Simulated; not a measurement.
# The substitutional impurity Sn_Ca in CaO (Fm-3m) at charge 0, part 2 of 2

One charge state (0) of a substitutional impurity in CaO (Fm-3m), run in a cell of 54 host atoms with 1 Ca taken out and 1 Sn put in.

Plane-wave PAW DFT, r2SCAN; relaxation and single points of a defect supercell.

So far: The structure; Geometry, r2SCAN.

### Step 3. Single point

Level of this step: plane-wave PAW DFT, r2SCAN; single point of a neutral defect supercell on the structure relaxed with r2SCAN; PAW set soft_1.

Defect states can disperse in a cell of this size, so the energy is taken again at a 2×2×2 shifted mesh, on the relaxed structure. This run also reports how far each state near the gap is spread.

The sampling is now a 2×2×2 shifted mesh.

The input, q0.point/input.yaml:

```yaml
crystal:
  checkpoint: "../q0.relax.run"
  host: checkpoint
basis:
  ecutwfc: 500
  xc_grid: 2
hamiltonian:
  xc: r2scan
  pseudopotentials: { kind: paw, paw: { folder: soft_1 } }
kpoints:
  mp_grid: { grid: [2, 2, 2], shift: [0.5, 0.5, 0.5] }
scf:
  occupations: { method: fermi_dirac, width: 0.01 }
  max_iter: 100
output:
  forces: true
  eigenvalues: true
  charged_corrections:
    epsilon: 3.85
    static_epsilon: 16.67
    defect_position: [0.666667, 0.666667, 0.333333]
  eigenstates: { localisation: true }
  populations: true
  band_densities: [{ bands: [v1, v1] }, { bands: [c1, c1] }]
  write_density: true
  write_potential: true
  volumetric_format: npy
checkpoint:
  read: "../q0.relax.run"
  write: "../q0.point.run"
  compress: false
  write_wavefunctions: false
  write_every: 100000
```

Started as:

```sh
$ dft run input.yaml --threads 4 --pin off --max-ram 15073MiB --backend cpu --events-out ev --progress --plain --runs-dir out
```

Numbers of over 12 decimals in the logs are rounded to 6 here.

The log of the run:

```text
[...]
crystal.checkpoint: the structure is that of <dir>, a `relax` run, at its step 5: its result, under r2scan at a charge of 0 e; 54 atoms read, 0 with a starting moment; crystal.structure_sha256 for this input is
[...]
Crystal: 54 atoms, lattice volume = 744.345 Å³
Basis set: ecut = 500 eV, 18883 PW (Γ), exchange–correlation on 150×150×150 points (8 copies of the dense FFT grid, shifted against one another)
Bands: 272, of which v1, the nominal top of the filled ones, is band 218 counted from 1 (217 counted from 0)
Symmetry: 1 space group operations
[...]
k-points: 4 of 8 (time reversal used)
[...]
SCF iter   6: F=-68852.523272 eV  HF=-68852.523272 eV  |F-HF|=2.02e-9  |Δ(HF+E_count)|=   1.71e-7  Δρ=1.84e-6  dr2=1.79e-8  dr2_τ=2.76e-9  ethr=2.29e-11  ⟨swp⟩=18.0  Hψ=9149  notcnv=0
SCF 1 converged in 6 iterations: F = -68852.523272 eV  dr2 = 1.79e-8
[...]
SCF converged after 6 iterations
Free energy (F): -68852.523272 eV
[...]
Internal energy: -68852.523272 eV  (E = F + TS)
E sigma→0 (E₀):  -68852.523272 eV
Fermi energy:    10.749462 eV
[...]
--- Forces (eV/Å), atoms counted from 1 ---
  atom   1  Ca    -0.00081444    -0.00256176    -0.01077176
  atom   2  O     -0.00627078    -0.00881683    -0.00016039
  [... 10 atoms left out ...]
  atom  13  Ca     0.00741886     0.00092716    -0.00646476
  [... 14 atoms left out ...]
  atom  28  O     -0.01635015    -0.01307466    -0.04156727
  [... 3 atoms left out ...]
  atom  32  O     -0.01242533    -0.04127576    -0.01343003
  [... 1 atom left out ...]
  atom  34  O      0.04600506     0.01136777     0.01464867
  [... 2 atoms left out ...]
  atom  37  Ca     0.00374492     0.00458557    -0.00350540
  [... 6 atoms left out ...]
  atom  44  O     -0.03974558    -0.01085095    -0.01188201
  [... 1 atom left out ...]
  atom  46  O      0.01220138     0.04399079     0.01065108
  [... 2 atoms left out ...]
  atom  49  Ca    -0.00160991    -0.00058285    -0.00204920
  atom  50  O      0.01300152     0.01167415     0.04138147
  atom  51  Sn    -0.00812578    -0.00812365     0.00079907
  [... 3 atoms left out ...]
  max |Σ_I F_I| component: 3.81e-2 eV/Å
--- Band table (eV) ---
[...]
[... further k-points left out ...]
--- Löwdin populations: 54 sites ---
  site symbol       q [e]
     0     Ca      8.3337
     1      O      7.3677
  [... 10 atoms left out ...]
    12     Ca      8.3357
  [... 14 atoms left out ...]
    27      O      7.2542
  [... 3 atoms left out ...]
    31      O      7.2588
  [... 1 atom left out ...]
    33      O      7.2499
  [... 2 atoms left out ...]
    36     Ca      8.3357
  [... 6 atoms left out ...]
    43      O      7.2599
  [... 1 atom left out ...]
    45      O      7.2510
  [... 2 atoms left out ...]
    48     Ca      8.3359
    49      O      7.2555
    50     Sn     13.3515
  [... 3 atoms left out ...]
  spilling = 0.017597 (of n_electrons = 436.000000)
--- Band densities, each state counted as filled ---
  window                                       electrons  max residual (eV)  cut levels
  bands: [v1, v1]                               2.000000             2.7e-9           0
  bands: [c1, c1]                               2.000000             5.0e-5           0
```

Run time: 2 min. Hardware: 4 threads of Arm Neoverse V1, shared host; peak memory 4.8 GiB; 7.7 min of CPU time.

Under r2SCAN at a 2×2×2 shifted mesh the largest force component on this structure is 0.05 eV/Å.

From eigenstates.tsv, first k-point; energies on the run's zero. The participation number counts the atoms that a state is spread over, of 54; bands count from 0.

| spin | band | energy (eV) | occupation | participation | largest share on | share |
| --- | --- | --- | --- | --- | --- | --- |
| both | 212 | 7.153 | 2.00 | 25.1 | O4 | 0.07 |
| both | 213 | 7.155 | 2.00 | 25.9 | O22 | 0.06 |
| both | 214 | 7.284 | 2.00 | 28.0 | O54 | 0.05 |
| both | 215 | 7.446 | 2.00 | 28.7 | O26 | 0.04 |
| both | 216 | 7.446 | 2.00 | 28.7 | O26 | 0.04 |
| both | 217 | 9.388 | 2.00 | 7.2 | Sn51 | 0.28 |
| both | 218 | 12.267 | 0.00 | 45.9 | Ca25 | 0.03 |
| both | 219 | 12.319 | 0.00 | 45.0 | Ca17 | 0.03 |
| both | 220 | 12.320 | 0.00 | 45.1 | Ca3 | 0.03 |
| both | 221 | 12.714 | 0.00 | 37.5 | Sn51 | 0.07 |
| both | 222 | 12.777 | 0.00 | 44.7 | Ca23 | 0.04 |

Under r2SCAN at the first k-point of a 2×2×2 shifted mesh, the highest filled state is spread over 7 of 54 atoms, and the lowest empty one, 2.88 eV above it, is spread over 46 of 54 atoms.

Löwdin populations of the atoms near the centre, and their excess over far atoms of the same element, which can also hold differences between inequivalent host sites (the log counts sites from 0):

| atom | distance from the centre (Å) | electrons | excess |
| --- | --- | --- | --- |
| Sn51 | 0.02 | 13.352 | - |
| O34 | 2.47 | 7.250 | -0.118 |
| O46 | 2.48 | 7.251 | -0.117 |
| O50 | 2.48 | 7.256 | -0.113 |
| O28 | 2.49 | 7.254 | -0.114 |
| O32 | 2.49 | 7.259 | -0.109 |
| O44 | 2.50 | 7.260 | -0.108 |
| Ca49 | 3.39 | 8.336 | 0.001 |

Smooth density of the highest filled band in the ac plane at fractional y = 0.667, through the centre, with atoms of Ca and Sn within 0.45 Å of it.

Ten even steps from '_' (-0.066 Å⁻³) to '@' (0.084 Å⁻³), each cell a mean:
```
==========================================================
==========================================================
==========================================================
==========================================================
==========================================================
==========================================================
==========================================================
==========================================================
==========================================================
==========================================================
==========================================================
==========================================================
==============================++**##**++++================
==============================**%%@@@@@@##++==============
==============================**@@@@****@@%%++============
==============================++%%@@--__--@@%%++==========
================================**@@%%----%%@@**==========
==================================**@@@@@@@@@@##++========
====================================++##%%%%%%**++========
========================================++++++++==========
==========================================================
==========================================================
==========================================================
==========================================================
```
Columns run along a (10.2 Å), rows up along c (10.2 Å). Atoms in or near the plane, at fractional coordinates: Ca at (0.00, 0.00), Ca at (0.00, 0.33), Ca at (0.00, 0.67), Ca at (0.33, 0.00), Ca at (0.33, 0.33), Ca at (0.33, 0.67), Ca at (0.67, 0.00), Sn at (0.67, 0.34), Ca at (0.67, 0.67).

Smooth density of the lowest empty band in the ac plane at fractional y = 0.667, through the centre, with atoms of Ca and Sn within 0.45 Å of it.

Ten steps, logarithmic in the rise over the least value, from '_' (0.04 × 1e-2 Å⁻³) to '@' (1.05 × 1e-2 Å⁻³), each cell a mean:
```
@@@@@@%%######%%@@@@@@@@@@####**##%%@@@@@@@@%%******##%%@@
@@@@%%%%########%%@@@@@@%%##########%%@@@@@@%%****++****%%
##%%##******##########%%################%%%%##************
**####********####**************####****######************
########******######************########**######****######
%%############%%@@%%##****++****##@@@@%%############%%%%%%
@@@@%%######%%@@@@@@@@##********##@@@@@@@@%%########%%@@@@
@@@@@@##**####@@@@@@@@@@%%******##@@@@@@@@@@####**##%%@@@@
@@@@@@%%******##%%@@@@@@@@########%%@@@@@@@@%%******##@@@@
@@@@@@%%********##%%@@@@%%##########%%%%@@@@%%********##%%
##%%%%##******++**##%%%%##************##%%%%##**********##
**######************####****++++++++****########**********
##########**********####****++==--==++****########********
%%############%%%%%%%%##****++==..__--++****########%%%%%%
@@@@####**##%%@@@@@@@@%%##****++--::==++++******####@@@@@@
@@@@%%##****##@@@@@@@@@@%%******++==**##**==++****##%%@@@@
@@@@@@%%##**####@@@@@@@@@@####****++++****====++****##%%@@
@@@@@@%%########%%@@@@@@@@%%####****++==--__..==++****##%%
##################################****++==--::--++****####
************######************######****++++====++****####
****++******########******++****######********++++****####
%%**********##%%%%%%%%##********##%%@@%%####********##%%@@
@@%%********##@@@@@@@@%%##******##@@@@@@@@%%########%%@@@@
@@@@%%##****##@@@@@@@@@@%%##****##@@@@@@@@@@####**##%%@@@@
```
Columns run along a (10.2 Å), rows up along c (10.2 Å). Atoms in or near the plane, at fractional coordinates: Ca at (0.00, 0.00), Ca at (0.00, 0.33), Ca at (0.00, 0.67), Ca at (0.33, 0.00), Ca at (0.33, 0.33), Ca at (0.33, 0.67), Ca at (0.67, 0.00), Sn at (0.67, 0.34), Ca at (0.67, 0.67).

Electrostatic potential energy in the ac plane at fractional y = 0.667, through the centre, with atoms of Ca and Sn within 0.45 Å of it. With pseudopotentials it is smooth inside the atoms' cores, unlike the true potential.

Values in eV, 13 rows by 16 columns, each cell a mean:
```
-42 -15   8  10  -4 -37 -28   4  10   4 -28 -38  -3  10   8 -16
  4   4   9  11  10   6   3   8  11  11   8   3   6  10  11   9
  9  11  11   8   4   7  11  11   9   5   5  10  11  10   6   5
-23   5  10   3 -28 -33  -2  10   8 -15 -38 -12   8  10  -4 -36
-51 -14   9   8 -17 -51 -29   5  10  -3 -43 -44  -2  10   4 -31
 -6  -2   8  11   9  -2  -5   6  11  10   2  -7   2  10  11   6
 10  10  11  10   9   9  10  10   9   7   8  10  10  10   9   9
 -7   9  11   4 -16 -14   6  11   6 -13 -10  -3  10  10  -1 -19
-51  -9   9   6 -28 -55 -23   7   8 -11   8  -3  -3   9   0 -42
-24 -10   8  11   4 -19 -18   4  11   6  -8 -12  -7   9  10  -2
  9   8  10  11  10   9   8   9  11  10   9   7   8  10  11  10
  4  11  11   6  -4   1   9  11   8  -1  -3   7  11  10   3  -4
-40  -1  10   4 -32 -48 -12   9   8 -16 -51 -27   6  10  -3 -45
```
Columns run along a (10.2 Å; values clipped at the 3rd and 97th percentile), rows up along c (10.2 Å). Atoms in or near the plane, at fractional coordinates: Ca at (0.00, 0.00), Ca at (0.00, 0.33), Ca at (0.00, 0.67), Ca at (0.33, 0.00), Ca at (0.33, 0.33), Ca at (0.33, 0.67), Ca at (0.67, 0.00), Sn at (0.67, 0.34), Ca at (0.67, 0.67).

From the caveats of place-levels on the r2SCAN run of this state at a 2×2×2 shifted mesh, each cut to its opening words:

- charge 0: its alignment with the host at atomic sites is doubtful: the cell is too small to show whether the defect's potential has decayed: take a larger one

### Step 4. Results

| Quantity | Value |
| --- | --- |
| charge | 0 |
| total moment | none, the run has no spin polarisation |
| energy gained in the first finished relaxation of this state as set up | 0.80 eV, from the randomly displaced start |
| largest displacement from the ideal sites | 0.10 Å |
| neighbours of Sn51 | O 2.46, O 2.47, O 2.48, O 2.49, O 2.50, O 2.51 Å |
| move of Sn51 off its site | 0.02 Å |
| highest filled state at the first k-point | spread over 7 of 54 atoms |
| lowest empty state at the first k-point | 2.88 eV above it, spread over 46 of 54 atoms |

**Reading.** At charge 0 the cell relaxes by 0.80 eV from its start (a figure that depends in part on that start) in its first finished relaxation; after the last one (r2SCAN) atoms stand up to 0.10 Å from the ideal sites; at the first k-point the highest filled state is spread over 7 of 54 atoms and the lowest empty one lies 2.88 eV above it. place-levels (r2SCAN) holds charge 0 at 0 μB, and puts (+1/0) at 2.16 eV (no change of the lowest state) and (0/−1) at 4.23 eV (with band filling) above the valence top, with a gap of 4.20 eV. The energy fell by 0.799 eV from the randomly displaced start; against the sites as typed, O44 ends farthest off, by 0.10 Å, once the mean shift is taken out. Keep in mind: r2SCAN makes the gap too small and tends to spread out bound carriers; spin–orbit coupling, which can matter with heavy atoms, is left out.

[Logs are printed without paths, hosts, clocks, repeated set-up lines and the standing remarks that a program may print on its own settings, such as how far it seeks lower states.]

[Hosts, paths, dates, database ids (printed as entryN), source tags and the programs' standing remarks are cut or masked in the printed files.]

[A defect's name tells the site on which it was built; relaxed atoms can leave that site.]

[For some hosts the program warned that the k-mesh of the response run may be too coarse for force constants and the static dielectric constant; such warnings are not shown here.]
